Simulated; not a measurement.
## Bands by layer and vacuum level of the (111) face of bcc K (12-atom slab)

How far below the vacuum do the levels of the (111) face of bcc K (12-atom slab) lie, and where along the normal do they sit?

Main program and level: unnamed code; DFT, PBEsol, plane-wave PAW, default files, scalar-relativistic.

This is a report of a sequence of runs, with most program output left out.

The database entry behind the starting cell lists a temperature near 5 K, so it need not match the best structure at ambient conditions.

### Step 1. Starting point

It takes space group Im-3m (No. 229, cubic). Conventional cell: a = 5.225 Å, b = 5.225 Å, c = 5.225 Å, α = 90.00°, β = 90.00°, γ = 90.00°. Nearest to K lie 8 K at 4.52 Å.

### Step 2. The crystal that the slab is cut from

The crystal itself, as given and without relaxation, is the reference for what the surface changes.

Input file input.yaml:

```yaml
crystal:
  lattice:
    - [-2.6125, 2.6125, 2.6125]
    - [2.6125, -2.6125, 2.6125]
    - [2.6125, 2.6125, -2.6125]
  atoms:
    - { symbol: K, position: [0.0, 0.0, 0.0] }
kpoints:
  mp_grid: { grid: [6, 6, 6] }
scf:
  occupations: { method: fermi_dirac, width: 0.05 }
  n_extra_bands: 4
hamiltonian:
  xc: pbesol
  pseudopotentials: { kind: paw }
output:
  forces: true
  stress: true
```

On the command line:

```bash
dft run input.yaml --threads 4 --pin off --max-ram 12288MiB --backend cpu --events-out ev --progress --plain --runs-dir out
```

The job ended after 0.37 s (4 threads of Intel Xeon 6975P-C (Granite Rapids), shared host; peak memory 0.35 GiB; 0.82 s of CPU time).

This step gave:

```yaml
free_energy: -1516.0162 eV
energy_at_zero_smearing: -1516.0085 eV
smearing_term_ts: 0.01542 eV
fermi_energy: 1.856 eV
symmetry_operations: 48
pressure: 0.008300 GPa
```

The run ends at a pressure of 0.01 GPa.

### Step 3. Relaxation

System of this step: K. The cell holds 12 atoms: 12 K. Its edges and angles: a = 7.389 Å, b = 7.389 Å, c = 29.592 Å, α = 90.0°, β = 90.0°, γ = 60.0°. It derives from K. How the cell was made: stoichiometric; both faces alike. Regions: L1, 1 atom (1 K); L2, 1 atom (1 K); L3, 1 atom (1 K); mid, 2 atoms (2 K); rest, 7 atoms (7 K). Vacuum lies along c.

Levels and vacuum steps follow bond lengths, so the atoms are relaxed first. 4 atoms are held to stand for the bulk.

Input file input.yaml:

```yaml
crystal:
  lattice:
    - [7.3892658634, 0.0, 0.0]
    - [3.6946329317, 6.399291953, 0.0]
    - [0.0, 0.0, 29.5916033608]
  atoms:
    - { symbol: K, position: [0.0, 0.0, 0.780343095] }
    - { symbol: K, position: [0.333333333, 0.333333333, 0.729371623] }
    - { symbol: K, position: [0.666666667, 0.666666667, 0.678400152] }
    - { symbol: K, position: [0.0, 0.0, 0.62742868] }
    - { symbol: K, position: [0.333333333, 0.333333333, 0.576457208] }
    - { symbol: K, position: [0.666666667, 0.666666667, 0.525485736] }
    - { symbol: K, position: [0.0, 0.0, 0.474514264] }
    - { symbol: K, position: [0.333333333, 0.333333333, 0.423542792] }
    - { symbol: K, position: [0.666666667, 0.666666667, 0.37257132] }
    - { symbol: K, position: [0.0, 0.0, 0.321599848] }
    - { symbol: K, position: [0.333333333, 0.333333333, 0.270628377] }
    - { symbol: K, position: [0.666666667, 0.666666667, 0.219656905] }
kpoints:
  mp_grid: { grid: [6, 6, 1] }
scf:
  occupations: { method: fermi_dirac, width: 0.05 }
  n_extra_bands: 11
hamiltonian:
  xc: pbesol
  pseudopotentials: { kind: paw }
output:
  forces: true
  write_potential: true
  volumetric_format: []
relax:
  f_tol: 0.03
  max_steps: 45
  constraints: [{ sites: [4, 5, 6, 7] }]
```

Wall time 40 s (4 threads); peak memory 2.4 GiB; 2.6 min of CPU time.

Relaxation path:

```tsv
step	energy less that of the first step (eV)	largest force component (eV/Å)
1	0.0000	0.0530
2	-0.0028	0.0489
3	-0.0175	0.0049
```

Forces are held to the 12 operations that the run works with; a distortion that breaks them can't arise in this run.

The atoms that moved most (Å):

```tsv
atom	dx	dy	dz	length
K1	0.000	0.000	-0.186	0.186
K12	0.000	0.000	0.186	0.186
K10	0.000	0.000	-0.152	0.152
K3	0.000	0.000	0.152	0.152
K2	0.000	0.000	-0.112	0.112
K11	0.000	0.000	0.112	0.112
K9	0.000	0.000	0.041	0.041
K4	0.000	0.000	-0.041	0.041
```

This step gave:

```
free energy               : -18191.4853 eV
energy at zero smearing   : -18191.4367 eV
smearing term TS          : 0.09720 eV
Fermi energy              : 0.3125 eV
symmetry operations       : 12
work function, upper face : 2.223 eV
work function, lower face : 2.223 eV
```

The relaxation ends 1.5 meV an atom lower, with a largest force component of 0.0049 eV/Å on the free atoms.

### Step 4. Bands by layer

This is the main run. States are solved along the surface zone's path and weighed by where they lie along the normal, since photoemission sees the top layers.

Input file input.yaml:

```yaml
crystal:
  lattice:
    - [7.3892658634, 0.0, 0.0]
    - [3.6946329317, 6.399291953, 0.0]
    - [0.0, 0.0, 29.5916033608]
  atoms:
    - { symbol: K, position: [0.0, 0.0, 0.7740469753] }
    - { symbol: K, position: [0.3333333333, 0.3333333333, 0.725574502] }
    - { symbol: K, position: [0.6666666667, 0.6666666667, 0.683543616] }
    - { symbol: K, position: [0.0, 0.0, 0.6260412827] }
    - { symbol: K, position: [0.3333333333, 0.3333333333, 0.576457208] }
    - { symbol: K, position: [0.6666666667, 0.6666666667, 0.525485736] }
    - { symbol: K, position: [0.0, 0.0, 0.474514264] }
    - { symbol: K, position: [0.3333333333, 0.3333333333, 0.423542792] }
    - { symbol: K, position: [0.6666666667, 0.6666666667, 0.3739587173] }
    - { symbol: K, position: [0.0, 0.0, 0.316456384] }
    - { symbol: K, position: [0.3333333333, 0.3333333333, 0.274425498] }
    - { symbol: K, position: [0.6666666667, 0.6666666667, 0.2259530247] }
kpoints:
  mp_grid: { grid: [6, 6, 1] }
scf:
  occupations: { method: fermi_dirac, width: 0.05 }
  n_extra_bands: 46
hamiltonian:
  xc: pbesol
  pseudopotentials: { kind: paw }
output:
  forces: true
  write_potential: true
  volumetric_format: []
  efg: { contact_densities: true }
  dos:
    projected: true
    de: 0.05
    e_range: [-30, 12]
    method: { smearing: { sigma: 0.15, scheme: gaussian } }
  eigenstates:
    kpoints:
      - [-0.33333333, 0.33333333, 0.0]
      - [-0.375, 0.3125, 0.0]
      - [-0.41666667, 0.29166667, 0.0]
      - [-0.45833333, 0.27083333, 0.0]
      - [0.5, 0.25, 0.0]
      - [0.45833333, 0.22916667, 0.0]
      # [... 30 more points ...]
      - [-0.375, 0.25, 0.0]
      - [-0.35416667, 0.29166667, 0.0]
    e_range: [-8.0, 4.0]
    unfold:
      supercell_matrix: [[1, 0, 0], [0, 1, 0], [0, 0, 1]]
      layers:
        axis: 3
        edges: [0.090779, 0.295441, 0.430511, 0.569489, 0.704558, 0.90922]
```

Wall time 1.9 min (4 threads); peak memory 4.6 GiB; 7.5 min of CPU time.

This step gave:

```yaml
zero_of_energy: Fermi level
share_of_occupied_states_in_no_projected_shell: 0.0051 of the occupied states in the window
dos_at_the_fermi_level: 11.89 states/eV/cell
```

A(k,E), total over k along the path and E. Zero: Fermi level.

Ten even steps from '_' (0.0 eV⁻¹) to '@' (17.5 eV⁻¹), each cell a mean:
```
********####****************************####******####******
%%%%######****++++++++++++++++++++++******##%%@@@@%%%%%%%%%%
******++++++++++++++++++++++++++++++++******++++++++********
++++++************####%%##%%%%####****++================++++
--------====++****####@@@@@@%%##**++++================------
----------------======------==++++++++++++++++++==----------
------------==----::............::::::::--------------------
------==----::......................::::::::::::::::--------
==----::..................................::::::::::::----==
__..........................................::::::........__
__________..............................____________________
____________________________________________________________
____________________________________________________________
____________________________________________________________
____________________________________________________________
____________________________________________________________
____________________________________________________________
____________________________________________________________
____________________________________________________________
____________________________________________________________
____________________________________________________________
____________________________________________________________
```
Columns: k along the path (Å⁻¹) from 0 to 1.34; rows upwards: E (eV) from -7.7 to 3.7.

A(k,E), top over k along the path and E. Zero: Fermi level.

Values in eV⁻¹, 12 rows by 16 columns, each cell a mean:
```
2.39 2.46 2.46 2.38 2.39 2.58 2.72 2.68 2.48 2.37 2.45 2.63 2.73 2.69 2.50 2.40
2.33 2.25 2.25 2.27 2.38 2.51 2.55 2.54 2.46 2.34 2.22 2.08 2.03 2.08 2.25 2.34
1.41 1.45 1.63 1.76 1.91 2.04 2.09 2.08 2.01 1.88 1.83 1.82 1.75 1.66 1.49 1.41
1.23 1.29 1.22 1.17 0.94 0.66 0.54 0.57 0.75 0.98 1.06 1.09 1.15 1.22 1.25 1.21
1.03 0.88 0.68 0.48 0.40 0.40 0.41 0.41 0.40 0.43 0.61 0.78 0.85 0.87 0.96 1.05
0.12 0.19 0.29 0.38 0.43 0.42 0.42 0.42 0.43 0.41 0.34 0.27 0.21 0.19 0.15 0.12
0.04 0.04 0.04 0.05 0.08 0.10 0.12 0.11 0.09 0.06 0.05 0.04 0.04 0.04 0.04 0.04
0.02 0.02 0.02 0.02 0.02 0.02 0.02 0.02 0.02 0.02 0.02 0.02 0.02 0.02 0.02 0.02
0.01 0.01 0.01 0.01 0.01 0.01 0.01 0.01 0.01 0.01 0.01 0.01 0.01 0.01 0.01 0.01
0.01 0.01 0.01 0.01 0.01 0.01 0.01 0.01 0.01 0.01 0.01 0.01 0.01 0.01 0.01 0.01
0.01 0.01 0.01 0.01 0.01 0.01 0.01 0.01 0.01 0.01 0.01 0.01 0.01 0.01 0.01 0.01
0.01 0.01 0.01 0.01 0.01 0.01 0.01 0.01 0.01 0.01 0.01 0.01 0.01 0.01 0.01 0.01
```
Columns: k along the path (Å⁻¹) from 0 to 1.34; rows upwards: E (eV) from -7.7 to 3.7.

A(k,E), middle over k along the path and E. Zero: Fermi level.

Values in eV⁻¹, 12 rows by 16 columns, each cell a mean:
```
2.28 2.27 2.33 2.11 1.80 1.86 1.89 1.90 1.81 1.82 2.06 2.30 2.45 2.37 2.26 2.30
2.06 1.93 1.69 1.71 1.82 1.76 1.55 1.63 1.82 1.92 1.88 1.74 1.64 1.76 1.93 2.04
1.10 1.24 1.56 1.81 2.22 2.80 3.36 3.18 2.57 1.92 1.59 1.49 1.45 1.45 1.30 1.12
1.03 1.15 1.24 1.45 1.24 0.85 0.54 0.62 0.97 1.33 1.35 1.31 1.29 1.22 1.08 1.01
1.50 1.23 0.97 0.53 0.34 0.31 0.31 0.31 0.32 0.42 0.74 0.94 0.97 1.04 1.35 1.53
0.24 0.39 0.45 0.52 0.53 0.46 0.44 0.44 0.49 0.54 0.50 0.46 0.50 0.46 0.34 0.23
0.04 0.05 0.06 0.09 0.17 0.26 0.29 0.28 0.23 0.13 0.08 0.05 0.05 0.05 0.05 0.05
0.02 0.02 0.02 0.03 0.03 0.03 0.03 0.03 0.03 0.03 0.02 0.02 0.02 0.02 0.02 0.02
0.01 0.01 0.01 0.01 0.02 0.02 0.02 0.02 0.02 0.01 0.01 0.01 0.01 0.01 0.01 0.01
0.01 0.01 0.01 0.01 0.01 0.01 0.01 0.01 0.01 0.01 0.01 0.01 0.01 0.01 0.01 0.01
0.01 0.01 0.01 0.01 0.01 0.01 0.01 0.01 0.01 0.01 0.01 0.01 0.01 0.01 0.01 0.01
0.01 0.01 0.01 0.01 0.01 0.01 0.01 0.01 0.01 0.01 0.01 0.01 0.01 0.01 0.01 0.01
```
Columns: k along the path (Å⁻¹) from 0 to 1.34; rows upwards: E (eV) from -7.7 to 3.7.

Peaks of A(k,E) at the labelled points: for each region the eleven nearest the zero at most, each over 6 % of that point's highest, and the highest may be left out; weight and spread sum the levels within three half widths or 0.3 eV, so near peaks share levels. Peaks of the spectral function, the first 40 of 89 rows:

```tsv
point	weight on	E (eV)	A (1/eV)	weight near the peak	rms spread of levels (eV)
K	total	-0.76	8.788	6	0.124
K	total	-0.56	9.181	9	0.277
K	total	-0.12	8.132	6	0.212
K	total	0.44	7.8	3	0.006
K	total	1	7.862	3	0.016
K	total	1.56	8.52	3	0.007
K	total	2.2	13.8	11	0.21
K	total	2.52	11.94	12	0.271
K	total	2.9	14.58	13	0.247
K	total	3.12	15.91	13	0.206
K	total	3.36	14.02	12	0.243
K	top	-0.54	1.442	1.411	0.259
K	top	-0.12	1.801	1.21	0.21
K	top	0.44	1.86	0.734	0.006
K	top	1	1.852	0.72	0.016
K	top	1.56	1.973	0.725	0.007
K	top	2.06	2.293	1.61	0.192
K	top	2.58	3.048	2.469	0.222
K	top	2.88	3.013	2.758	0.235
K	top	3.38	2.489	2.028	0.247
K	middle	-0.78	2.478	1.231	0.086
K	middle	-0.12	2.247	1.103	0.153
K	middle	0.42	1.258	0.447	0.006
K	middle	1	1.351	0.508	0.016
K	middle	1.56	1.532	0.534	0.007
K	middle	2.2	3.287	1.902	0.158
K	middle	2.92	2.762	2.158	0.175
K	middle	3.14	3.329	2.592	0.194
Γ	total	-2.1	2.902	2	0.133
Γ	total	-1.86	3.032	2	0.133
Γ	total	-1.38	2.724	1	0
Γ	total	-0.76	2.688	1	0
Γ	total	-0.08	2.874	1	0
Γ	total	0.58	3.714	1	0
Γ	total	1.32	19.3	15	0.176
Γ	total	1.58	17.95	18	0.239
Γ	total	1.86	15.33	13	0.219
Γ	total	2.4	10.57	9	0.287
Γ	total	2.84	10.12	9	0.29
Γ	top	-1.84	0.507	0.248	0.118
```

The DOS has structure finer than the step of the table below, so its rows give means over 1 eV, whole bins alone (the curve runs from -18.0 to 3.83 eV). Peaks (eV: height): total -15.6: 186, 3.1: 32.0; K 4s -0.6: 8.22, 0.0: 10.5; K 4p* 1.6: 22.5, 3.1: 31.4, 3.7: 29.8; K 3p -15.6: 186.

* holds the states left over by the projection beside any projected weight of its own. The DOS by E, zero at the Fermi level; means over each step; values in states/eV/cell:

```tsv
E (eV)	total	K 4s	K 4p*	K 3p
-17	0	0	0	0
-16	51.2	0.0963	0	51.1
-15	20.8	0.0369	0	20.7
-14	0	0	0	0
-13	0	0	0	0
-12	0	0	0	0
-11	0	0	0	0
-10	0	0	0	0
-9	0	0	0	0
-8	0	0	0	0
-7	0	0	0	0
-6	0	0	0	0
-5	0	0	0	0
-4	0	0	0	0
-3	0	4.3e-5	0	0
-2	1.71	1.69	0.0209	0
-1	6.07	5.89	0.173	0
0	9.54	8.25	1.30	0
1	15.8	4.66	11.1	0
2	21.2	1.15	20.0	0
3	26.0	0.606	25.4	0
```

Simulated valence spectra by photon energy, shown to 13 eV, since a deeper line would dwarf them at some energies; the 100 % can be that line's tail at the edge; this run's widths, added to any smearing of the DOS itself: Gaussian 0.1 eV, Lorentzian 0.1 eV plus 0.08 an eV of depth. The intensity by binding energy, zero at the Fermi level; values in % of the maximum within 13 eV:

```tsv
binding energy (eV)	21.2 eV	60 eV	1486.7 eV	8047.8 eV
-1.0	1.41	3.22	3.22	3.34
-0.5	3.46	4.01	4.11	5.46
0.0	64.9	22.5	25.7	64.7
0.5	98.6	32.9	38.0	99.0
1.0	70.0	24.2	28.4	72.0
1.5	47.9	17.4	20.9	50.9
2.0	20.6	9.65	11.6	24.1
2.5	3.42	5.43	5.60	6.62
3.0	1.33	5.23	5.19	4.73
3.5	0.759	5.47	5.38	4.44
4.0	0.499	5.86	5.73	4.50
4.5	0.356	6.34	6.19	4.72
5.0	0.267	6.91	6.74	5.05
5.5	0.209	7.58	7.39	5.47
6.0	0.168	8.36	8.15	5.99
6.5	0.138	9.28	9.05	6.61
7.0	0.115	10.4	10.1	7.36
7.5	0.0979	11.7	11.4	8.26
8.0	0.0842	13.2	12.9	9.34
8.5	0.0732	15.1	14.7	10.7
9.0	0.0643	17.4	17.0	12.3
9.5	0.0568	20.3	19.9	14.4
10.0	0.0507	24.0	23.5	17.0
10.5	0.0454	28.8	28.3	20.4
11.0	0.0410	35.1	34.6	25.0
11.5	-	43.8	43.3	31.2
12.0	-	56.2	55.7	40.2
12.5	-	74.7	74.3	53.6
```

Maxima picked by a test of local sharpness, so broad peaks and shoulders can be missing; peaks within 0.45 eV of a curve's cut are left out. Valence peaks, by row:

```tsv
photon energy (eV)	binding energy (eV)	height (% of the maximum within 13 eV)	main shell	its share (%)
21.2	0.5	99.46	K 4s	98.04
21.2	0.1	100	K 4s	95.86
60	15.65	1563	K 3p	99.99
60	0.5	33.14	K 4s	87.88
60	0.1	33.14	K 4s	86.27
1487	15.6	1538	K 3p	99.98
1487	0.55	38.37	K 4s	90.41
1487	0.1	38.02	K 4s	89.59
8048	15.6	1108	K 3p	99.93
8048	0.55	100	K 4s	97.35
8048	0.1	98.45	K 4s	97.1
```

[end of part 1 of 2]

[Logs are printed without paths, hosts, clocks, repeated set-up lines and the standing remarks that a program may print on its own settings, such as how far it seeks lower states.]

[Hosts, paths, dates, database ids (printed as entryN), source tags and the programs' standing remarks are cut or masked in the printed files.]

[Maps of the electrostatic potential energy from the program leave out the sawtooth potential of an applied field or a dipole correction, so their vacuum need not be flat; work functions include it.]
